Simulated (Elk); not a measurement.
**Second-order optical response of BAs**

Aim: the second-order susceptibility of BAs, which has no centre of inversion.

Method: DFT, PBE, all-electron APW+lo, Dirac cores, scalar-relativistic bands, independent-particle optical response without local fields, in Elk 11.2.3 (patched build).

## (1) The structure

The structure is cubic, space group F-43m (No. 216). The conventional cell has a = 4.777 Å, b = 4.777 Å, c = 4.777 Å, α = 90.00°, β = 90.00°, γ = 90.00°. Nearest to As lie 4 B at 2.07 Å. B has 4 As at 2.07 Å nearest. Farther neighbours are not listed.

## (2) Ground state

First the ground state: is it a metal or has it a gap?

This step: DFT, PBE, all-electron APW+lo, Dirac cores, scalar-relativistic bands, ground state (Elk 11.2.3 (patched build)).

The input, elk.in:

```
tasks
  0
  120

xctype
  20

nempty
  10

lorbcnd
  .true.

rgkmax
  7.0

swidth
  0.0018375

maxscl
  100

epsengy
  1e-05

sppath
  './'

avec
  0.000000000000 4.513610848669 4.513610848669
  4.513610848669 0.000000000000 4.513610848669
  4.513610848669 4.513610848669 0.000000000000

atoms
  2
  'As.in'
  1
  0.750000000000 0.750000000000 0.750000000000   0.000 0.000 0.000
  'B.in'
  1
  0.000000000000 0.000000000000 0.000000000000   0.000 0.000 0.000

ngridk
  9 9 9

vkloff
  0.0500 0.1500 0.2500
```

Launch:

```
OMP_NUM_THREADS=2 elk
```

Numbers of over 12 decimals in the logs are rounded to 6 here.

Output:

```text
┌─────────────────────────┐
│ Elk code version 11.2.3 │
└─────────────────────────┘

All units are atomic (Hartree, Bohr, etc.)

┌─────────────────────────────────────────────────┐
│ Ground-state run starting from atomic densities │
└─────────────────────────────────────────────────┘

Lattice vectors :
   0.000000000       4.513610849       4.513610849
   4.513610849       0.000000000       4.513610849
   4.513610849       4.513610849       0.000000000

Reciprocal lattice vectors :
 -0.6960264761      0.6960264761      0.6960264761
[...]
species : 1 (As)
   atom 1                    :    31.14812393     (  0.4734419135E-03)
  species : 2 (B)
   atom 1                    :    3.624586321     (  0.1879645730E-03)
 total in muffin-tins        :    34.77271026
 total calculated charge     :    37.99992343
 total charge                :    38.00000000
 error                       :   0.7657448298E-04

┌──────────────────────────────┐
│ Self-consistent loop stopped │
└──────────────────────────────┘

Warning : core states of species 1 leak from the muffin-tin :   0.4734419135E-03

Warning : core states of species 2 leak from the muffin-tin :   0.1879645730E-03

Wrote STATE.OUT
[key lines of the parts left out:]
total energy                :     -2285.9474274764
```

The job ended after 2.6 min (2 threads of Intel Xeon Platinum 8375C at 2.90GHz (Ice Lake), shared host; peak memory 0.2 GiB).

This step gave:

```
total energy           : -2286 Ha
Fermi energy           : 8.509 eV
DOS at the Fermi level : 1.20e-6 states/eV/cell
gap on the k-mesh      : 1.231 eV
direct gap on the mesh : 3.282 eV
```

There is a gap, 1.23 eV on this mesh (points off the mesh can give less).

## (3) Independent particles

With the density converged, the vertical transitions are summed over the zone.

This step: DFT, PBE, all-electron APW+lo, Dirac cores, scalar-relativistic bands, independent-particle optical response without local fields (Elk 11.2.3 (patched build)).

Changes to elk.in since step 2:

```diff
@@ -1,4 +1,6 @@
 tasks
-  0
-  120
+  121
+
+optcomp
+  1 1
 
@@ -17,9 +19,7 @@
 swidth
-  0.0018375
+  0.0073499
 
-maxscl
-  100
-
-epsengy
-  1e-05
+wplot
+  400 100 0
+  0.0 1.10248
```

Launch:

```
OMP_NUM_THREADS=2 elk
```

Output:

```text
┌─────────────────────────────────┐
│ Elk code version 11.2.3 started │
└─────────────────────────────────┘

Info(readinput): the functional depends on the density's gradient
 muffin-tin radial points multiplied by    2.00000
 (not where nrmtscf is given)

┌────────────────────┐
│ Current task : 121 │
└────────────────────┘
Info(checkmt): changed muffin-tin radius of species 1 (As) from   2.4000 to   2.2051
Info(checkmt): changed muffin-tin radius of species 2 (B) from   1.8000 to   1.6538

Info(findsymcrys): atomic basis shift (lattice) :
  0.2500000000      0.2500000000      0.2500000000
See GEOMETRY.OUT for new atomic positions

Info(dielectric):
 dielectric tensor written to EPSILON_ij.OUT
 optical conductivity written to SIGMA_ij.OUT
 for components
  i = 1, j = 1

┌──────────────────┐
│ Elk code stopped │
└──────────────────┘
```

Wall time 1.3 s (2 threads); peak memory 0.04 GiB.

Numbers from this step:

* electronic dielectric constant ε∞, mean over x, y and z (by symmetry where fewer were run): 10.11
* centre of weight of the strongest loss peak in the window: 21.62 eV

The Im ε, E ∥ x has structure finer than the step of the table below, so its rows give means over 1 eV, whole bins alone (the curve runs from 0 to 29.9 eV). Peaks (eV: height): 5.5: 31.9.

Sum at mesh points, not converged in k; values under the direct gap are tails of Lorentzian lines. The Im ε, E ∥ x by photon energy; means over each step:

```csv
photon energy (eV),"Im ε, E ∥ x"
1,0.140
2,0.391
3,1.73
4,9.48
5,19.1
6,19.0
7,12.4
8,7.18
9,3.22
10,2.41
11,2.01
12,1.46
13,1.16
14,0.977
15,0.726
16,0.618
17,0.520
18,0.428
19,0.401
20,0.313
21,0.205
22,0.164
23,0.132
24,0.0975
25,0.109
26,0.0980
27,0.0856
28,0.0907
29,0.0729
```

## (4) Second-harmonic generation

χ(2) couples two photons to one and vanishes in a crystal with a centre of inversion.

This step: DFT, PBE, all-electron APW+lo, Dirac cores, scalar-relativistic bands, independent-particle second-harmonic generation (Elk 11.2.3 (patched build)).

Changes to elk.in since step 3:

```diff
@@ -1,6 +1,6 @@
 tasks
-  121
+  125
 
 optcomp
-  1 1
+  1 2 3
 
@@ -19,7 +19,7 @@
 swidth
-  0.0073499
+  0.0036749
 
 wplot
-  400 100 0
-  0.0 1.10248
+  240 100 0
+  0.0 0.2205
```

Launch:

```
OMP_NUM_THREADS=2 elk
```

Output:

```text
┌─────────────────────────────────┐
│ Elk code version 11.2.3 started │
└─────────────────────────────────┘

Info(readinput): the functional depends on the density's gradient
 muffin-tin radial points multiplied by    2.00000
 (not where nrmtscf is given)

┌────────────────────┐
│ Current task : 125 │
└────────────────────┘
Info(checkmt): changed muffin-tin radius of species 1 (As) from   2.4000 to   2.2051
Info(checkmt): changed muffin-tin radius of species 2 (B) from   1.8000 to   1.6538

Info(findsymcrys): atomic basis shift (lattice) :
  0.2500000000      0.2500000000      0.2500000000
See GEOMETRY.OUT for new atomic positions

Info(nonlinopt):
 Following the convention in Phys. Rev. B 48, 11705 (1993) and
 Phys. Rev. B 53, 10751 (1996), the second-order response
 functions χ_II(-2ω;ω,ω), η_II(-2ω;ω,ω) and i/2ω σ_II(-2ω;ω,ω)
 were written to the files CHI_II_2WWW_abc.OUT,
 ETA_II_2WWW_abc.OUT and SIGMA_II_2WWW_abc.OUT, respectively

 The total second-order response function χ(-2ω;ω,ω) was
 written to the file CHI_2WWW_abc.OUT

 This was done for Cartesian components :
  a = 1, b = 2, c = 3

┌──────────────────┐
│ Elk code stopped │
└──────────────────┘
```

It took 1 s on 2 threads; peak memory 0.04 GiB; 2 s of CPU time.

Numbers from this step:

```
largest chi(2) component at low energy : 30.67 pm/V
largest chi(2) at a resonance          : 305.9 pm/V
```

Sum at mesh points, not converged in k. The |χ(2)(−2ω;ω,ω)|, xyz by pump photon energy:

```csv
pump photon energy (eV),"|χ(2)(−2ω;ω,ω)|, xyz (pm/V)"
0.2,31.0
0.4,32.2
0.6,34.3
0.8,37.6
1.0,42.6
1.2,50.3
1.4,62.2
1.6,88.1
1.8,201
2.0,257
2.2,224
2.4,259
2.6,187
2.8,284
3.0,304
3.2,291
3.4,223
3.6,176
3.8,164
4.0,134
4.2,133
4.4,71.6
4.6,47.4
4.8,21.9
5.0,32.3
5.2,27.4
5.4,22.9
5.6,52.9
5.8,31.0
```

## (5) Outcome

| Item | Value |
| --- | --- |
| electronic dielectric constant ε∞, mean over x, y and z (by symmetry where fewer were run) (independent particles) | 10.1 |
| centre of weight of the strongest loss peak in the window, first axis | 21.6 eV |
| largest chi(2) component at low energy (second-harmonic generation, xyz) | 30.7 pm/V |

**Reading.** The largest component at low energy is 30.7 pm/V; the highest resonance of the components run reaches 306 pm/V on the program's fine grid, a height that hangs on mesh and broadening. Excitons and phonon-assisted transitions are missing, and so are local fields; PBE gaps are as a rule too small, which pulls the onset down and ε∞ up. In the base run the sum runs over mesh points 0.25 Å⁻¹ apart with no interpolation, so peaks are partly noise of the mesh and static values carry its error. The mesh is shifted off Γ, so gaps read from it can miss the band edges. These are independent-particle sums without local fields or excitons, and a gap that is too small makes χ(2) too large. The shifted mesh holds no −k partners, which leaves spurious terms in χ(2) at low energy. Second-order sums converge slowly in k, and this mesh is coarse, so single components can be off by a large factor.

[Machine, clock and banner lines and Python warnings are left out of the logs.]

[Logs are printed without paths, hosts, clocks, repeated set-up lines and the standing remarks that a program may print on its own settings, such as how far it seeks lower states.]

[Hosts, paths, dates, database ids (printed as entryN), source tags and the programs' standing remarks are cut or masked in the printed files.]
